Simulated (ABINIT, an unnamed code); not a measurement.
# Quasiparticle gap of BaO (Fm-3m) in ABINIT, part 3 of 3

Aim: the G0W0 gap of BaO (Fm-3m) on LDA, step by step.

ABINIT 10.8.3.22 (patched build); LDA and many-body steps on it, plane waves. Known limits of the many-body steps: not at the basis limit; no spin-orbit coupling; coarse k mesh.

So far. Step 4 (Empty states on the mesh, 4×4×4 mesh, 40 bands): On this mesh the gap is 1.801 eV. Step 5 (Screening, 4×4×4 mesh, 36 bands, screening to 98 eV): Local fields lower ε∞ by 9 %. On a Γ-centred mesh this coarse the value itself is usually too large, while a short band sum pulls it down.

The database entry behind the starting cell differs from later determinations by our own check (about 0.7 % short), so it need not match the best structure at ambient conditions.

**6. Self-energy, 4×4×4 mesh, 36 bands, screening to 98 eV**

The self-energy is evaluated for the states that the input lists, and the levels follow from it, in one-shot runs by the linearised quasiparticle equation.

This step: G0W0 on LDA, plane waves, norm-conserving pseudopotentials.

run.abi

```
acell 3*1.0 Angstrom
rprim 
  -0.000000000000 2.750000000000 2.750000000000
  2.750000000000 -0.000000000000 2.750000000000
  2.750000000000 2.750000000000 -0.000000000000
ntypat 2
znucl 56 8
natom 2
typat 1 2
xred 
  0.000000000000 0.000000000000 0.000000000000
  0.500000000000 0.500000000000 0.500000000000
pp_dirpath "pseudos"
pseudos "Ba.upf, O.upf"
ecut 36
ngkpt 4 4 4
nshiftk 1
shiftk 0 0 0
kptopt 1
chksymbreak 0
istwfk *1
occopt 1
irdwfk 1
optdriver 4
nband 36
gwcalctyp 0
ecutsigx 36
symsigma 1
nkptgw 2
kptgw 
  0.5000000000 0.5000000000 0.0000000000
  0.0000000000 0.0000000000 0.0000000000
bdgw 
  6 10
  6 12
ecuteps 3.6
irdscr 1
ppmodel 1
indata_prefix "in"
outdata_prefix "out"
tmpdata_prefix "tmp"
```

Started as:

```sh
$ abinit run.abi > log
```

Numbers of over 12 decimals in the logs are rounded to 6 here.

The program printed:

```text
.Version 10.8.3.22 of ABINIT. v10.8.2 released Aug 2026.

 Symmetries : space group Fm -3 m (#225); Bravais cF (face-center cubic)
[... echo of the input left out ...]
== DATASET  1 ==================================================================
-   mpi_nproc: 1, omp_nthreads: -1 (-1 if OMP is not activated)

--- !DatasetInfo
iteration_state: {dtset: 1, }
dimensions: {natom: 2, nkpt: 8, mband: 36, nsppol: 1, nspinor: 1, nspden: 1, mpw: 2914, }
cutoff_energies: {ecut:  36.0, pawecutdg:  -1.0, }
electrons: {nelect:   1.60000000E+01, charge:   0.00000000E+00, occopt:   1.00000000E+00, tsmear:   1.00000000E-02, }

 SIGMA: Calculation of the GW corrections

 Based on a program developped by R.W. Godby, V. Olevano, G. Onida, and L. Reining.
 Incorporated in ABINIT by V. Olevano, G.-M. Rignanese, and M. Torrent.
.Using double precision arithmetic ; gwpc =  8

[... cell and pseudopotentials left out ...]
--------------------------------------------------------------------------------

 ==== K-mesh for the wavefunctions ====
 Number of points in the irreducible wedge :     8
[... list of points left out ...]
 Together with 48 symmetry operations and time-reversal symmetry
 yields    64 points in the full Brillouin Zone.

 ==== Q-mesh for screening function ====
 Number of points in the irreducible wedge :     8
[... list of points left out ...]
 Together with 48 symmetry operations and time-reversal symmetry
 yields    64 points in the full Brillouin Zone.

 vcoul_init : cutoff-mode = AUXILIARY_FUNCTION
 q-points for optical limit:   1
     1)      0.000010    0.000020    0.000030
 setmesh: FFT mesh size selected  =    40x   40x   40
          total number of points  =        64000

 Number of electrons calculated from density =   16.0000; Expected =   16.0000
 average of density, n =  0.057003
 r_s =    1.6119
 omega_plasma =   23.0305 [eV]

 === KS Band Gaps ===
  >>>> For spin  1
   Minimum direct gap =   1.8012 [eV], located at k-point      :   0.5000  0.5000  0.0000
   Fundamental gap    =   1.8012 [eV], Top of valence bands at :   0.5000  0.5000  0.0000
                                       Bottom of conduction at :   0.5000  0.5000  0.0000
 SIGMA fundamental parameters:
 PLASMON POLE MODEL  1
 number of plane-waves for SigmaX                 2891
 number of plane-waves for SigmaC and W             89
 number of plane-waves for wavefunctions          2891
 number of bands                                    36
 number of independent spin polarizations            1
 number of spinorial components                      1
 number of k-points in IBZ                           8
 number of q-points in IBZ                           8
 number of symmetry operations                      48
 number of k-points in BZ                           64
 number of q-points in BZ                           64
 number of frequencies for dSigma/dE                 9
 frequency step for dSigma/dE [eV]                0.25
 number of omega for Sigma on real axis              0
 max omega for Sigma on real axis  [eV]           0.00
 zcut for avoiding poles [eV]                     0.10

 EPSILON^-1 parameters (SCR file):
 dimension of the eps^-1 matrix on file             89
 dimension of the eps^-1 matrix used                89
 number of plane-waves for wavefunctions          2891
 number of bands                                    36
 number of q-points in IBZ                           8
 number of frequencies                               2
 number of real frequencies                          1
 number of imag frequencies                          1

 matrix elements of self-energy operator (all in [eV])

 Perturbative Calculation

--- !SelfEnergy_ee
iteration_state: {dtset: 1, }
kpoint     : [   0.500,    0.500,    0.000, ]
spin       : 1
KS_gap     :    1.801
QP_gap     :    3.108
Delta_QP_KS:    1.307
data: !SigmaeeData |
     Band     E0 <VxcDFT>   SigX SigC(E0)      Z dSigC/dE  Sig(E)    E-E0       E
        6   5.226 -18.429 -23.463   4.709   0.773  -0.294 -18.681  -0.251   4.975
        7   5.226 -18.429 -23.463   4.709   0.773  -0.294 -18.681  -0.251   4.975
        8   5.446 -18.417 -23.293   4.552   0.777  -0.286 -18.669  -0.252   5.194
        9   7.248  -9.085  -4.483  -3.357   0.848  -0.180  -8.030   1.055   8.302
       10  11.511 -11.877  -6.696  -3.488   0.838  -0.193 -10.458   1.420  12.931

--- !SelfEnergy_ee
iteration_state: {dtset: 1, }
kpoint     : [   0.000,    0.000,    0.000, ]
spin       : 1
KS_gap     :    3.878
QP_gap     :    5.203
Delta_QP_KS:    1.325
data: !SigmaeeData |
     Band     E0 <VxcDFT>   SigX SigC(E0)      Z dSigC/dE  Sig(E)    E-E0       E
        6   4.993 -18.277 -23.455   4.822   0.770  -0.298 -18.552  -0.274   4.719
        7   4.993 -18.277 -23.455   4.822   0.770  -0.298 -18.552  -0.274   4.719
        8   4.993 -18.277 -23.455   4.822   0.770  -0.298 -18.552  -0.274   4.719
        9   8.871  -9.772  -5.063  -3.463   0.844  -0.185  -8.721   1.051   9.922
       10  10.087 -10.115  -4.929  -3.601   0.843  -0.187  -8.779   1.335  11.422
       11  10.087 -10.115  -4.929  -3.601   0.843  -0.187  -8.779   1.335  11.422
       12  10.087 -10.115  -4.929  -3.601   0.843  -0.187  -8.779   1.335  11.422

== END DATASET(S) ==============================================================
================================================================================

 -outvars: echo values of variables after computation  --------
           etotal      0.0000000000E+00
            nband          36
             nkpt           8
          spgroup         225
 [... the other variables as echoed above ...]

 Calculation completed.
```

Numbers from this step:

```
G0W0 gap on the points computed              : 3.108 eV
starting gap on the mesh                     : 1.801 eV
k of the valence top                         : 0.5, 0.5, 0
k of the conduction bottom                   : 0.5, 0.5, 0
Z at the valence top                         : 0.777
Z at the conduction bottom                   : 0.848
least direct G0W0 gap on the computed points : 3.108 eV
```

The gap on the mesh goes from 1.80 eV to 3.11 eV, a correction of +1.31 eV.

Limits: finite bands, cutoff and mesh; no spin-orbit coupling; coarse k mesh. v1 is the top filled band, c1 the lowest empty one. Levels before and after the correction, in eV, zero at the valence-band top of each column:

```
           conduction bottom  valence top
Kohn-Sham               1.80         0.00
     G0W0               3.11         0.00
```

```
                       level  energy (eV)
Kohn-Sham  (0.5 0.5 0) v3-v2       -0.220
Kohn-Sham     (0.5 0.5 0) v1        0.000
Kohn-Sham     (0.5 0.5 0) c1        1.801
Kohn-Sham     (0.5 0.5 0) c2        6.065
     G0W0  (0.5 0.5 0) v3-v2       -0.219
     G0W0     (0.5 0.5 0) v1        0.000
     G0W0     (0.5 0.5 0) c1        3.108
     G0W0     (0.5 0.5 0) c2        7.737
```

**8. What came out**

```
LDA gap              : 1.80 eV, direct
G0W0 gap on the mesh : 3.11 eV
GW settings          : 4×4×4 mesh, 36 bands, screening to 98 eV, Godby-Needs plasmon pole
known limits         : not at the basis limit; no spin-orbit coupling; coarse k mesh
```

**Reading.** G0W0 moves the gap on the mesh from 1.80 eV to 3.11 eV (+1.31 eV), with Z of 0.78 and 0.85 at the edges. Local fields lower the RPA ε∞ on this mesh from 4.81 to 4.36; a Γ-centred mesh this coarse tends to raise both, most where the direct gap is narrow, while a short band sum lowers them. Only 2 of the mesh's irreducible points were corrected, so a valley elsewhere could overtake. Bands and cutoff are finite, so the gap is not at the basis limit. The miss can reach some tenths of an eV and take either sign; the mesh is an error of its own. In the G0W0 run levels were corrected at 2 k points alone, so a gap called «on the mesh» is the least over those, and an edge elsewhere would be missed. The 4×4×4 mesh is coarse for this cell, which bears on the long-range parts of exchange and screening. The many-body steps are scalar-relativistic: spin-orbit coupling is not in them.

[Paths, hosts, dates, memory and timing lines, banners, echoed tables and standing remarks are left out of the program output.]

[Logs are printed without paths, hosts, clocks, repeated set-up lines and the standing remarks that a program may print on its own settings, such as how far it seeks lower states.]

[Runs of the session that timed out or met a known fault of the program may be left out.]

[Hosts, paths, dates, database ids (printed as entryN), source tags and the programs' standing remarks are cut or masked in the printed files.]

[G0W0 gaps are taken among the corrected bands and points alone; a level outside them can change the order at an edge.]

[Where the unnamed code stands beside ABINIT at settings called matched, ABINIT's density can come from a denser mesh and the files from another edition; pairs whose starting gaps differed by over 0.03 eV were left out, so agreement reads better than it is.]
